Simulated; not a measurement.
**Charge state 0 of V_N in BN (P6_3/mmc)**

Aim: the structure, spin and electronic states of V_N in BN (P6_3/mmc) with charge 0. The model is a cell of 216 host atoms with 1 N taken out.

Main program and level: unnamed code; plane-wave PAW DFT, PBEsol; relaxation and single points of a defect supercell.

**1. Set-up**

The cell holds 215 atoms: 108 B and 107 N. Its edges and angles: a = 13.011 Å, b = 13.011 Å, c = 13.322 Å, α = 90.0°, β = 90.0°, γ = 120.0°. It derives from BN (space group P6_3/mmc). Nearest the centre at fractional (0.444, 0.444, 0.375): B101 at 1.45 Å, B100 at 1.45 Å, B102 at 1.45 Å, N107 at 2.50 Å, N106 at 2.50 Å, N36 at 2.50 Å, N82 at 2.50 Å, N177 at 2.50 Å.

Screening for the image-charge correction: ε∞ = (4.79, 4.79, 2.73), ε0 = (6.56, 6.56, 3.17), computed on the host (DFPT, PBEsol).

The cell's shortest repeat is 13.0 Å.

Spin is on, and the cell's moment is fixed at 1 μB.

**2. Relaxing the atoms, PBEsol**

Each atom starts 0.05 Å or so off its site in a random direction: a symmetric start keeps its symmetry, and would miss off-centre moves and Jahn–Teller distortions. Forces are taken at the zone centre alone. The electron count is odd, so at least one spin is unpaired; this run locks the moment at 1 μB.

Contents of q0_M1.relax_smeared/input.yaml:

```yaml
crystal:
  lattice:
    - [3.756, 2.168528, 0.0]
    - [-3.756, 2.168528, 0.0]
    - [0.0, 0.0, 6.661]
  atoms:
    - { symbol: B, position: [0.0, 0.66666667, 0.25] }
    - { symbol: B, position: [0.33333333, 0.33333333, 0.25] }
    - { symbol: B, position: [0.66666667, 0.0, 0.25] }
    - { symbol: B, position: [0.0, 0.33333333, 0.75] }
    - { symbol: B, position: [0.33333333, 0.0, 0.75] }
    - { symbol: B, position: [0.66666667, 0.66666667, 0.75] }
    - { symbol: "N", position: [0.0, 0.33333333, 0.25] }
    - { symbol: "N", position: [0.33333333, 0.0, 0.25] }
    - { symbol: "N", position: [0.66666667, 0.66666667, 0.25] }
    - { symbol: "N", position: [0.0, 0.66666667, 0.75] }
    - { symbol: "N", position: [0.33333333, 0.33333333, 0.75] }
    - { symbol: "N", position: [0.66666667, 0.0, 0.75] }
  supercell: [3, 3, 2]
  defects: [{ vacancy: 106 }]
basis:
  ecutwfc: 420
  xc_grid: 2
hamiltonian:
  xc: pbesol
kpoints:
  mp_grid: { grid: [1, 1, 1] }
magnetization:
  spin_polarized: true
  initial_magnetization: 1
  spin_locking: { lock_magnetization: hard }
scf:
  occupations: { method: fermi_dirac, width: 0.01 }
  max_iter: 80
output:
  forces: true
  charged_corrections: { epsilon: [4.79, 4.79, 2.73], static_epsilon: [6.56, 6.56, 3.17] }
relax:
  f_tol: 0.01
  max_steps: 80
  random_displacement: { amplitude: 0.05, seed: 3395 }
checkpoint:
  write: "../q0_M1.relax_smeared.run"
  compress: false
  write_wavefunctions: true
  write_every: 100000
```

On the command line:

```bash
dft run input.yaml --threads 12 --pin off --max-ram 56524MiB --backend cuda --events-out ev --progress --plain --runs-dir out
```

Numbers of over 12 decimals in the logs are rounded to 6 here.

The program printed:

```text
[... repeated set-up lines and file paths are left out, and long positions are rounded to six places ...]
Engine: dft, aarch64-unknown-linux-gnu
Pseudopotentials: kind: paw
Pseudopotential: B, paw, valence charge 3, recommended cutoff 420 eV (normal), B.paw
Pseudopotential: N, paw, valence charge 5, recommended cutoff 420 eV (normal), N.paw
Functional definition: PBEsol
  exchange = pbesol_x
  correlation = pbesol_c
[...]
Crystal: 215 atoms, lattice volume = 1953.136 Å³
Basis set: ecut = 420 eV, 38193 PW (Γ), exchange–correlation on 180×180×180 points (8 copies of the dense FFT grid, shifted against one another)
Bands: 645, of which v1, the nominal top of the filled ones, is band 430 counted from 1 (429 counted from 0)
Symmetry: 1 space group operations
k-points: 1
Non-local potential: B, projectors of the file, l = 0: 2, l = 1: 2, l = 2: 1
Non-local potential: N, projectors of the file, l = 0: 2, l = 1: 2, l = 2: 1
PAW form: soft (Blöchl's): semilocal exchange-correlation on the pseudo side does not see the compensation charge
PAW frozen core: B, regenerated for the run's functional, and the local potential with it (the file was generated under x = pbe(κ = 0.804, μ = 0.219515), c = pbe(β = 0.066725))
PAW frozen core: N, regenerated for the run's functional, and the local potential with it (the file was generated under x = pbe(κ = 0.804, μ = 0.219515), c = pbe(β = 0.066725))
PAW one-centre angular grid: B, 110 points (default); XC on 64 Gauss nodes
PAW one-centre angular grid: N, 110 points (default); XC on 64 Gauss nodes
Starting moments: Σ|m| = 1 μB on 215 of 215 sites
Initial wavefunctions: pseudopotential atomic-orbital guess
[...]
Functional: x = pbesol(κ = 0.804, μ = 0.123457), c = pbesol(β = 0.046)
SCF iter   1: F=—  HF=-57388.339919 eV  |F-HF|=—  |Δ(HF+E_count)|=         —  Δρ=7.10e-2 (↑7.05e-2 ↓7.10e-2)  dr2=3.85e2  dr2_m=5.03e-2  M=1.000 μB ∫|m|=1.012 μB  β_m=0.30  ethr=3.10e-3  ⟨swp⟩=6.0  Hψ=5864  notcnv=0  defer=148
preconditioner: auto → Resta (q_TF=auto, 2.379 Å⁻¹)  ε∞=3.2  [insulator: Δε(μ)=0.614 eV  Ē_g=16.701 eV  σ=0.010 eV  W_gap=1.00  n_scr=406 (ndim 8)  ℏωp=24.6 eV  f_vac=0.000  D(μ)=0.00/eV (n_scr^D=0)  ε∞_Penn≈3.2]
spin=Collinear: Resta preconditioning applied to the charge; magnetization (m = ρ↑ − ρ↓) channel mixes plain (no charge-response kernel on spin).
SCF iter   2: F=—  HF=-57297.952419 eV  |F-HF|=—  |Δ(HF+E_count)|=    9.04e1  Δρ=4.11e-2 (↑4.08e-2 ↓4.11e-2)  dr2=1.27e2  dr2_m=2.54e-2  M=1.000 μB ∫|m|=1.017 μB  β_m=0.48  ethr=3.10e-3  ⟨swp⟩=2.5  Hψ=2361  notcnv=0  defer=414
[...]
SCF iter  10: F=-57249.727301 eV  HF=-57249.727300 eV  |F-HF|=1.74e-7  |Δ(HF+E_count)|=   3.75e-7  Δρ=1.63e-6 (↑1.63e-6 ↓1.50e-6)  dr2=1.04e-7  dr2_m=5.58e-9  M=1.000 μB ∫|m|=1.132 μB  ethr=2.91e-10  ⟨swp⟩=3.0  Hψ=2800  notcnv=0
SCF 1 converged in 10 iterations: F = -57249.727301 eV  dr2 = 1.04e-7
  greatest PAW one-centre occupation: 0.805 electrons in one spin orbital (limit 2), on the N atom at site 125 (counted from 0), in its partial waves of l = 0
relax step   1: F+E_penalty+E_count = -57249.72730053 eV  Δ(F+E_penalty+E_count) = +0.000e0 eV  max|allowed force component| = 5.372e0 eV/Å  Δτ_max = 0.0000 Å  (10 SCF iters, dr2 threshold 2.50e-6 eV, accepted)
[... the SCF cycles and remarks between the steps are left out from here to the last step ...]
relax step   2: F+E_penalty+E_count = -57258.13713753 eV  Δ(F+E_penalty+E_count) = -8.410e0 eV  max|allowed force component| = 2.377e0 eV/Å  Δτ_max = 0.1068 Å  (7 SCF iters, dr2 threshold 1.00e-4 eV, accepted)
relax step   3: F+E_penalty+E_count = -57260.22113641 eV  Δ(F+E_penalty+E_count) = -2.084e0 eV  max|allowed force component| = 9.382e-1 eV/Å  Δτ_max = 0.2000 Å  (7 SCF iters, dr2 threshold 1.00e-4 eV, accepted)
relax step   4: F+E_penalty+E_count = -57260.77080518 eV  Δ(F+E_penalty+E_count) = -5.497e-1 eV  max|allowed force component| = 3.078e-1 eV/Å  Δτ_max = 0.1931 Å  (7 SCF iters, dr2 threshold 1.00e-4 eV, accepted)
relax step   5: F+E_penalty+E_count = -57260.80771225 eV  Δ(F+E_penalty+E_count) = -3.691e-2 eV  max|allowed force component| = 4.059e-1 eV/Å  Δτ_max = 0.1127 Å  (7 SCF iters, dr2 threshold 1.02e-5 eV, accepted)
relax step   6: F+E_penalty+E_count = -57260.82127336 eV  Δ(F+E_penalty+E_count) = -1.356e-2 eV  max|allowed force component| = 1.564e-1 eV/Å  Δτ_max = 0.0853 Å  (6 SCF iters, dr2 threshold 1.77e-5 eV, accepted)
relax step   7: F+E_penalty+E_count = -57260.82542851 eV  Δ(F+E_penalty+E_count) = -4.155e-3 eV  max|allowed force component| = 2.607e-2 eV/Å  Δτ_max = 0.0534 Å  (6 SCF iters, dr2 threshold 3.63e-6 eV, accepted)
relax step   8: F+E_penalty+E_count = -57260.82620000 eV  Δ(F+E_penalty+E_count) = -7.715e-4 eV  max|allowed force component| = 7.590e-2 eV/Å  Δτ_max = 0.0358 Å  (7 SCF iters, accepted)
relax step   9: F+E_penalty+E_count = -57260.82750733 eV  Δ(F+E_penalty+E_count) = -1.307e-3 eV  max|allowed force component| = 4.228e-2 eV/Å  Δτ_max = 0.0791 Å  (8 SCF iters, dr2 threshold 3.60e-7 eV, accepted)
relax step  10: F+E_penalty+E_count = -57260.82567316 eV  Δ(F+E_penalty+E_count) = +1.834e-3 eV  max|allowed force component| = 1.022e-1 eV/Å  Δτ_max = 0.0497 Å  (7 SCF iters, dr2 threshold 5.54e-7 eV, rejected (line search))
[...]
relax step  11: F+E_penalty+E_count = -57260.82847405 eV  Δ(F+E_penalty+E_count) = -9.667e-4 eV  max|allowed force component| = 8.747e-3 eV/Å  Δτ_max = 0.0182 Å  (7 SCF iters, accepted)
[...]
- { symbol: B, position: [0.888769, -0.000431, 0.624727] }
    - { symbol: B, position: [0.666485, 0.110968, 0.875179] }
    - { symbol: B, position: [0.777587, -0.000156, 0.874959] }
    - { symbol: B, position: [0.888713, 0.222072, 0.874954] }
    - { symbol: N, position: [0.666547, 0.110666, 0.625418] }
    - { symbol: N, position: [0.777656, -0.000438, 0.624827] }
    - { symbol: N, position: [0.888768, 0.221788, 0.624742] }
    - { symbol: N, position: [0.666489, 0.222077, 0.875235] }
    - { symbol: N, position: [0.777595, 0.110962, 0.875032] }
    - { symbol: N, position: [0.888697, -0.000158, 0.874894] }
    - { symbol: B, position: [0.666433, 0.555779, 0.124078] }
    - { symbol: B, position: [0.777549, 0.444658, 0.124682] }
    - { symbol: B, position: [0.888688, 0.333549, 0.124757] }
    - { symbol: B, position: [0.665994, 0.444252, 0.374176] }
    - { symbol: B, position: [0.777978, 0.333591, 0.374862] }
    - { symbol: B, position: [0.888513, 0.555121, 0.373183] }
    - { symbol: N, position: [0.666477, 0.444652, 0.124563] }
    - { symbol: N, position: [0.777579, 0.333542, 0.124993] }
    - { symbol: N, position: [0.888702, 0.555774, 0.124587] }
    - { symbol: N, position: [0.659411, 0.551231, 0.369059] }
    - { symbol: N, position: [0.777329, 0.444319, 0.373794] }
    - { symbol: N, position: [0.889538, 0.333400, 0.374053] }
    - { symbol: B, position: [0.666447, 0.555092, 0.625312] }
    - { symbol: B, position: [0.777606, 0.444007, 0.625199] }
    - { symbol: B, position: [0.888758, 0.332898, 0.624854] }
    - { symbol: B, position: [0.666481, 0.444297, 0.875088] }
    - { symbol: B, position: [0.777604, 0.333190, 0.875077] }
    - { symbol: B, position: [0.888709, 0.555402, 0.874931] }
    - { symbol: N, position: [0.666528, 0.444001, 0.625641] }
    - { symbol: N, position: [0.777649, 0.332895, 0.625188] }
    - { symbol: N, position: [0.888745, 0.555114, 0.624742] }
    - { symbol: N, position: [0.666489, 0.555403, 0.874948] }
    - { symbol: N, position: [0.777606, 0.444295, 0.875024] }
    - { symbol: N, position: [0.888715, 0.333184, 0.874957] }
    - { symbol: B, position: [0.666477, 0.889096, 0.124941] }
    - { symbol: B, position: [0.777585, 0.777996, 0.124344] }
    - { symbol: B, position: [0.888694, 0.666888, 0.124493] }
    - { symbol: B, position: [0.663921, 0.774199, 0.375473] }
    - { symbol: B, position: [0.773021, 0.663558, 0.371429] }
    - { symbol: B, position: [0.887482, 0.887602, 0.373689] }
    - { symbol: N, position: [0.666490, 0.778015, 0.124487] }
    - { symbol: N, position: [0.777613, 0.666908, 0.124206] }
    - { symbol: N, position: [0.888713, 0.889118, 0.124603] }
    - { symbol: N, position: [0.665310, 0.886928, 0.376151] }
    - { symbol: N, position: [0.775566, 0.775765, 0.373209] }
    - { symbol: N, position: [0.885987, 0.664992, 0.372724] }
    - { symbol: B, position: [0.666538, 0.888427, 0.624995] }
    - { symbol: B, position: [0.777625, 0.777318, 0.624739] }
    - { symbol: B, position: [0.888721, 0.666217, 0.624736] }
    - { symbol: B, position: [0.666466, 0.777612, 0.874884] }
    - { symbol: B, position: [0.777579, 0.666501, 0.874886] }
    - { symbol: B, position: [0.888692, 0.888726, 0.874887] }
    - { symbol: N, position: [0.666539, 0.777333, 0.624817] }
    - { symbol: N, position: [0.777626, 0.666213, 0.624730] }
    - { symbol: N, position: [0.888752, 0.888447, 0.624616] }
    - { symbol: N, position: [0.666479, 0.888740, 0.874966] }
    - { symbol: N, position: [0.777588, 0.777621, 0.874837] }
    - { symbol: N, position: [0.888707, 0.666513, 0.874887] }
```

The job ended after 16 s (1 × NVIDIA GB200 with 12 threads of Arm Neoverse V2, shared host; peak memory 2.6 GiB).

Relaxation path:

```
step  energy less that of the first step (eV)  largest force component (eV/Å)
   1                                   0.0000                          5.3717
   2                                  -8.4098                          2.3769
   3                                 -10.4938                          0.9382
   4                                 -11.0435                          0.3078
   5                                 -11.0804                          0.4059
   6                                 -11.0940                          0.1564
   7                                 -11.0981                          0.0261
   8                                 -11.0989                          0.0759
   9                                 -11.1002                          0.0423
  10                                 -11.0984                          0.1022
  11                                 -11.1012                          0.0087
```

Relaxation step 10 was tried and not accepted.

The atoms that moved most (Å, from the sites as typed, ahead of the random displacement):

| atom | dx | dy | dz | length |
| --- | --- | --- | --- | --- |
| B101 | -0.087 | 0.050 | 0.162 | 0.190 |
| B102 | -0.020 | -0.141 | -0.078 | 0.163 |
| B100 | 0.113 | 0.088 | -0.077 | 0.163 |
| N36 | 0.048 | 0.065 | -0.079 | 0.113 |
| N177 | -0.032 | -0.074 | -0.080 | 0.113 |
| N107 | -0.056 | 0.008 | 0.068 | 0.088 |
| N82 | -0.034 | 0.044 | 0.068 | 0.088 |
| B29 | 0.034 | 0.041 | -0.048 | 0.071 |

The largest force component ends at 0.0087 eV/Å, within the tolerance of 0.01 eV/Å. The energy fell by 11.10 eV, counted from the randomly displaced start.

Neighbours of the ideal centre at the end:

```
atom  distance (Å)
B102         1.305
B100         1.307
B101         1.356
N177         2.424
 N36         2.427
N131         2.445
N106         2.447
N107         2.449
 N82         2.451
```

**3. Levels and charges at this geometry**

This run also reports how far each state near the gap is spread, and the spin density at the nuclei.

Contents of q0_M1.point/input.yaml:

```yaml
crystal:
  checkpoint: "../q0_M1.relax_smeared.run"
  host: checkpoint
basis:
  ecutwfc: 420
  xc_grid: 2
hamiltonian:
  xc: pbesol
kpoints:
  mp_grid: { grid: [1, 1, 1] }
magnetization:
  spin_polarized: true
  initial_magnetization: 1
  spin_locking: { lock_magnetization: hard }
scf:
  occupations: { method: fermi_dirac, width: 0.01 }
  max_iter: 80
output:
  forces: true
  eigenvalues: true
  charged_corrections:
    epsilon: [4.79, 4.79, 2.73]
    static_epsilon: [6.56, 6.56, 3.17]
    defect_position: [0.444444, 0.444444, 0.375]
  eigenstates: { localisation: true }
  populations: true
  efg: {}
  band_densities: [{ bands: [v1, v1] }, { bands: [c1, c1] }]
  write_density: true
  write_potential: true
  volumetric_format: npy
checkpoint:
  read: "../q0_M1.relax_smeared.run"
  write: "../q0_M1.point.run"
  compress: false
  write_wavefunctions: false
  write_every: 100000
```

The program printed:

```text
crystal.checkpoint: the structure is that of <dir>, a `relax` run, at its step 11: its result, under pbesol at a charge of 0 e; 215 atoms read, 0 with a starting moment; crystal.structure_sha256 for t [...]
[...]
Crystal: 215 atoms, lattice volume = 1953.136 Å³
Basis set: ecut = 420 eV, 38193 PW (Γ), exchange–correlation on 180×180×180 points (8 copies of the dense FFT grid, shifted against one another)
Bands: 645, of which v1, the nominal top of the filled ones, is band 430 counted from 1 (429 counted from 0)
[...]
k-points: 1
[...]
SCF iter   2: F=-57260.828474 eV  HF=-57260.828474 eV  |F-HF|=3.74e-9  |Δ(HF+E_count)|=   1.22e-9  Δρ=3.57e-7 (↑2.84e-7 ↓3.57e-7)  dr2=6.26e-9  dr2_m=5.27e-10  M=1.000 μB ∫|m|=1.095 μB  ethr=2.17e-12  [...]
SCF 1 converged in 2 iterations: F = -57260.828474 eV  dr2 = 6.26e-9
[...]
SCF converged after 2 iterations
[...]
Magnetization: 1.0000 μB (430.0000 up, 429.0000 down)
Absolute magnetization: 1.0979 μB (∫|ρ↑−ρ↓|, with the PAW one-centre terms)
[...]
spilling = 0.007005 (of n_electrons = 859.000000)
--- Band densities, each state counted as filled ---
[...]
```

Run time: 12 s. Hardware: 1 × NVIDIA GB200 with 12 threads; peak memory 2.4 GiB; 95 s of CPU time.

States next to the filling edge at the first k-point, on the run's own zero (eigenstates.tsv). The participation number counts the atoms that a state is spread over, of 215; bands count from 0.

```
spin  band  energy (eV)  occupation  participation  largest share on  share
down   423        4.531        1.00           47.6              N104   0.04
down   424        4.532        1.00           47.6              N114   0.03
down   425        4.580        1.00           25.1              N118   0.07
down   426        4.596        1.00           36.4               N94   0.04
down   427        4.612        1.00           45.8              N104   0.03
down   428        4.612        1.00           45.7              N114   0.03
down   429        7.826        0.00           10.0              B100   0.18
down   430        8.891        0.00           80.7               B78   0.03
down   431        8.894        0.00           81.6               B77   0.04
down   432        8.903        0.00           84.8               B62   0.03
down   433        8.911        0.00           85.7              B112   0.03
  up   424        4.528        1.00           47.6              N103   0.03
  up   425        4.579        1.00           24.8              N118   0.07
  up   426        4.593        1.00           34.4               N48   0.04
  up   427        4.609        1.00           45.7              N104   0.03
  up   428        4.610        1.00           45.8              N114   0.03
  up   429        7.218        1.00            9.7              B101   0.19
  up   430        8.839        0.00           63.6              B101   0.08
  up   431        8.866        0.00           80.9              B100   0.03
  up   432        8.893        0.00           86.3               B77   0.04
  up   433        8.898        0.00           90.0              B148   0.03
  up   434        8.900        0.00           82.9              B145   0.03
```

Under PBEsol at the zone centre alone, the highest filled state is spin up, spread over 10 of 215 atoms, and the lowest empty one, 0.61 eV above it, is spin down, spread over 10 of 215 atoms.

The largest moments in the atoms' spheres: B101 0.06, B102 0.04, B100 0.04, B6 0.01, B171 0.01, B124 0.01 μB.

Contact couplings A = (2/3) μ0 ge μB gN μN ρs / (2S h), for each element's most abundant magnetic isotope:

```
atom  isotope  distance from the centre (Å)  contact spin density (e/Å³)  A (MHz)
B101      11B                          1.36                        0.425     90.3
B102      11B                          1.30                        0.111     23.6
B100      11B                          1.31                        0.108     23.0
N115      14N                          3.66                       0.0446      2.1
 N36      14N                          2.43                      -0.0432     -2.1
N177      14N                          2.42                      -0.0432     -2.1
B124      11B                          2.90                      0.00919      2.0
N105      14N                          3.65                       0.0326      1.6
N103      14N                          3.65                       0.0325      1.6
  B6      11B                          2.89                      0.00678      1.4
```

From the caveats of place-levels on the PBEsol run of this state at the zone centre alone, each cut to its opening words:

- charge 0 (1 μB): its only k-point is the zone centre, where a defect's energies can be off by tenths of an eV or more

**4. Results**

```yaml
charge: 0
total_moment: 1.00 μB, locked in the input
energy_gained_in_the_first_finished_relaxation_of_this_state_as_set_up: 11.10 eV, from the randomly displaced start
largest_displacement_from_the_ideal_sites: 0.19 Å
atoms_nearest_to_the_centre: B 1.30, B 1.31, B 1.36, N 2.42, N 2.43, N 2.45, N 2.45, N 2.45, N 2.45 Å
highest_filled_state_at_the_first_k_point: spin up, spread over 10 of 215 atoms
lowest_empty_state_at_the_first_k_point: 0.61 eV above it, spin down, spread over 10 of 215 atoms
largest_contact_hyperfine_coupling: 90 MHz (11B, B101)
```

At charge 0 the cell relaxes by 11.10 eV from its start (a figure that depends in part on that start) in its first finished relaxation; after the last one (PBEsol) atoms stand up to 0.19 Å from the ideal sites; at the first k-point the highest filled state is spread over 10 of 215 atoms and the lowest empty one lies 0.61 eV above it. place-levels (PBEsol) holds charge 0 at 1 μB. The energy fell by 11.101 eV from the randomly displaced start; against the sites as typed, B101 ends farthest off, by 0.19 Å. What this leaves open: PBEsol makes the gap too small and tends to spread out bound carriers.

[Logs are printed without paths, hosts, clocks, repeated set-up lines and the standing remarks that a program may print on its own settings, such as how far it seeks lower states.]

[Hosts, paths, dates, database ids (printed as entryN), source tags and the programs' standing remarks are cut or masked in the printed files.]

[A defect's name tells the site on which it was built; relaxed atoms can leave that site.]

[For some hosts the program warned that the k-mesh of the response run may be too coarse for force constants and the static dielectric constant; such warnings are not shown here.]
